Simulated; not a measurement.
# Li9S3N (Pm-3m): the host for defect calculations

Aim: the runs on the perfect crystal Li9S3N (Pm-3m) that a defect calculation needs first.

Calculated with an electronic-structure code; plane-wave PAW DFT, PBEsol; single point of the host's primitive cell on a dense mesh, in the first sound run; inputs show where later runs differ.

### Step 1. Starting point

It takes space group Pm-3m (No. 221, cubic). Conventional cell: a = 5.455 Å, b = 5.455 Å, c = 5.455 Å, α = 90.00°, β = 90.00°, γ = 90.00°. Li has 1 N at 2.05 Å and 3 Li at 2.37 Å and 3 S at 2.48 Å nearest. Li has 8 Li at 2.67 Å and 6 S at 2.73 Å nearest. S has 10 Li at 2.48 to 2.73 Å nearest. N has 8 Li at 2.05 Å nearest. Farther neighbours and most contacts between anions are not listed.

### Step 2. Primitive cell on a dense mesh

A dense mesh gives the host's converged energy, against which the supercell's sampling is tested.

dense/input.yaml reads:

```yaml
crystal:
  lattice:
    - [5.4547280184, 0.0, 0.0]
    - [0.0, 5.4547280184, 0.0]
    - [0.0, 0.0, 5.4547280184]
  atoms:
    - { symbol: Li, position: [0.7830372633, 0.2169627367, 0.7830372633] }
    - { symbol: Li, position: [0.2169627367, 0.2169627367, 0.2169627367] }
    - { symbol: Li, position: [0.7830372633, 0.7830372633, 0.7830372633] }
    - { symbol: Li, position: [0.2169627367, 0.7830372633, 0.2169627367] }
    - { symbol: Li, position: [0.7830372633, 0.2169627367, 0.2169627367] }
    - { symbol: Li, position: [0.7830372633, 0.7830372633, 0.2169627367] }
    - { symbol: Li, position: [0.5, 0.5, 0.5] }
    - { symbol: Li, position: [0.2169627367, 0.7830372633, 0.7830372633] }
    - { symbol: Li, position: [0.2169627367, 0.2169627367, 0.7830372633] }
    - { symbol: S, position: [0.5, 0.5, 0.0] }
    - { symbol: S, position: [0.0, 0.5, 0.5] }
    - { symbol: S, position: [0.5, 0.0, 0.5] }
    - { symbol: "N", position: [0.0, 0.0, 0.0] }
basis:
  ecutwfc: 420
  xc_grid: 2
hamiltonian:
  xc: pbesol
kpoints:
  mp_grid: { grid: [5, 5, 5] }
scf:
  occupations: { method: fermi_dirac, width: 0.01 }
  max_iter: 80
```

Launch:

```console
$ dft run input.yaml --threads 4 --pin off --max-ram 7536MiB --backend cpu --events-out ev --progress --plain --runs-dir out
```

Numbers of over 12 decimals in the logs are rounded to 6 here.

What it wrote:

```text
Engine: dft, x86_64-unknown-linux-gnu
Pseudopotentials: kind: paw
Pseudopotential: Li, paw, valence charge 3, recommended cutoff 420 eV (normal), Li.paw
Pseudopotential: S, paw, valence charge 6, recommended cutoff 420 eV (normal), S.paw
Pseudopotential: N, paw, valence charge 5, recommended cutoff 420 eV (normal), N.paw
Functional definition: PBEsol
  exchange = pbesol_x
  correlation = pbesol_c
Crystal: 13 atoms, lattice volume = 162.300 Å³
Basis set: ecut = 420 eV, 3191 PW (Γ), exchange–correlation on 80×80×80 points (8 copies of the dense FFT grid, shifted against one another)
Bands: 38, of which v1, the nominal top of the filled ones, is band 25 counted from 1 (24 counted from 0)
Symmetry: 48 space group operations
Space group: Pm-3m (ITA 221), of the structure as read, at distance tolerance 5.5e-5 Å
k-points: 10 of 125
Non-local potential: Li, projectors of the file, l = 0: 3, l = 1: 2, l = 2: 1
Non-local potential: S, projectors of the file, l = 0: 2, l = 1: 2, l = 2: 2
Non-local potential: N, projectors of the file, l = 0: 2, l = 1: 2, l = 2: 1
PAW form: soft (Blöchl's): semilocal exchange-correlation on the pseudo side does not see the compensation charge
PAW frozen core: S, regenerated for the run's functional, and the local potential with it (the file was generated under x = pbe(κ = 0.804, μ = 0.219515), c = pbe(β = 0.066725))
PAW frozen core: N, regenerated for the run's functional, and the local potential with it (the file was generated under x = pbe(κ = 0.804, μ = 0.219515), c = pbe(β = 0.066725))
PAW one-centre angular grid: Li, 110 points (default); XC on 64 Gauss nodes
PAW one-centre angular grid: S, 110 points (default); XC on 64 Gauss nodes
PAW one-centre angular grid: N, 110 points (default); XC on 64 Gauss nodes
Initial density: superposition of atomic densities (neutral atoms: chi_scale 0, normalization atom), corrected by the library's trained network
Initial wavefunctions: pseudopotential atomic-orbital guess
Functional: x = pbesol(κ = 0.804, μ = 0.123457), c = pbesol(β = 0.046)
SCF iter   1: F=—  HF=-4874.027602 eV  |F-HF|=—  |Δ(HF+E_count)|=         —  Δρ=5.75e-3  dr2=7.21e-2  ethr=1.77e-3  ⟨swp⟩=8.9  Hψ=2112  notcnv=0  defer=4
preconditioner: auto → Resta (q_TF=auto, 2.242 Å⁻¹)  ε∞=3.5  [insulator: Δε(μ)=2.255 eV  Ē_g=10.339 eV  σ=0.010 eV  W_gap=1.00  n_scr=26 (ndim 8)  ℏωp=16.5 eV  f_vac=0.000  D(μ)=0.00/eV (n_scr^D=0)  ε∞_Penn≈3.5]
SCF iter   2: F=—  HF=-4874.007653 eV  |F-HF|=—  |Δ(HF+E_count)|=   1.99e-2  Δρ=2.21e-3  dr2=1.22e-2  ethr=1.44e-4  ⟨swp⟩=2.0  Hψ=527  notcnv=0  defer=65
SCF iter   3: F=—  HF=-4874.003948 eV  |F-HF|=—  |Δ(HF+E_count)|=   3.70e-3  Δρ=4.28e-4  dr2=4.78e-4  ethr=2.43e-5  ⟨swp⟩=2.0  Hψ=465  notcnv=0  defer=13
automatic band count: iteration 3 solves 31 bands in place of 38: the levels show a gap, and the empty bands left out lie too high to hold charge; the band table lists the bands solved (type scf.n_extra_bands for more)
SCF iter   4: F=—  HF=-4874.003857 eV  |F-HF|=—  |Δ(HF+E_count)|=   9.14e-5  Δρ=8.03e-5  dr2=2.10e-5  ethr=9.56e-7  ⟨swp⟩=2.2  Hψ=461  notcnv=0  defer=13
SCF iter   5: F=—  HF=-4874.003882 eV  |F-HF|=—  |Δ(HF+E_count)|=   2.48e-5  Δρ=1.66e-5  dr2=6.30e-7  ethr=4.19e-8  ⟨swp⟩=2.0  Hψ=517  notcnv=0  defer=13
SCF iter   6: F=-4874.003882 eV  HF=-4874.003882 eV  |F-HF|=1.38e-9  |Δ(HF+E_count)|=   8.61e-9  Δρ=2.18e-6  dr2=6.52e-9  ethr=3.25e-10  ⟨swp⟩=3.0  Hψ=664  notcnv=0
SCF 1 converged in 6 iterations: F = -4874.003882 eV  dr2 = 6.52e-9
  greatest PAW one-centre occupation: 1.000 electrons in one spin orbital (limit 2), on the Li atom at site 8 (counted from 0), in its partial waves of l = 0
SCF converged after 6 iterations
Free energy (F): -4874.003882 eV
Harris-Foulkes:  -4874.003882 eV  (|F-HF|=1.38e-9)
Internal energy: -4874.003882 eV  (E = F + TS)
E sigma→0 (E₀):  -4874.003882 eV
Fermi energy:    4.869854 eV
--- Per-component energies (eV) ---
  E_band       = -743.187391
  E_kinetic    = 656.770340
  E_local      = -1589.579361  (includes V_loc(G=0)·N_el)
  E_nonlocal   = -166.897357
  E_hartree    = 483.298009
  E_xc         = -450.125751
  E_vxc        = -471.044491  (∫ρ·V_xc dr)
  E_paw        = -2051.347200  (= ΣΔE_a)
  E_vpaw       = -139.033575  (= ΣTr[D̂ρ^β])
  E_aug_tail   = 0.000258  (compensation charges beyond the density's cutoff)
  E_ewald      = -1756.336767
  E_core_change = 0.213947  (= ΣΔE_core)
  E_smearing   = -0.000000  (= −TS)
  E_closure    = 0.000000  (closes the sum)
  Σ components = -4874.003882   (vs F -4874.003882, Δ=0.00e0)
```

It took 0.58 s on 4 threads of Intel Xeon 6975P-C (Granite Rapids), shared host; peak memory 0.5 GiB.

In the SCF lines HF is the Harris–Foulkes energy and dr2 the Hartree energy of the density residual, in eV; the loop may stop once dr2 is under the threshold and the program's other checks hold. Hψ counts applications of the Hamiltonian.

(Continued in part 2 of 4.)

[Logs are printed without paths, hosts, clocks, repeated set-up lines and the standing remarks that a program may print on its own settings, such as how far it seeks lower states.]

[Hosts, paths, dates, database ids (printed as entryN), source tags and the programs' standing remarks are cut or masked in the printed files.]

[Runs of the host that timed out are not shown.]

[For some hosts the program warned that the k-mesh of the response run may be too coarse for force constants and the static dielectric constant; such warnings are not always shown.]
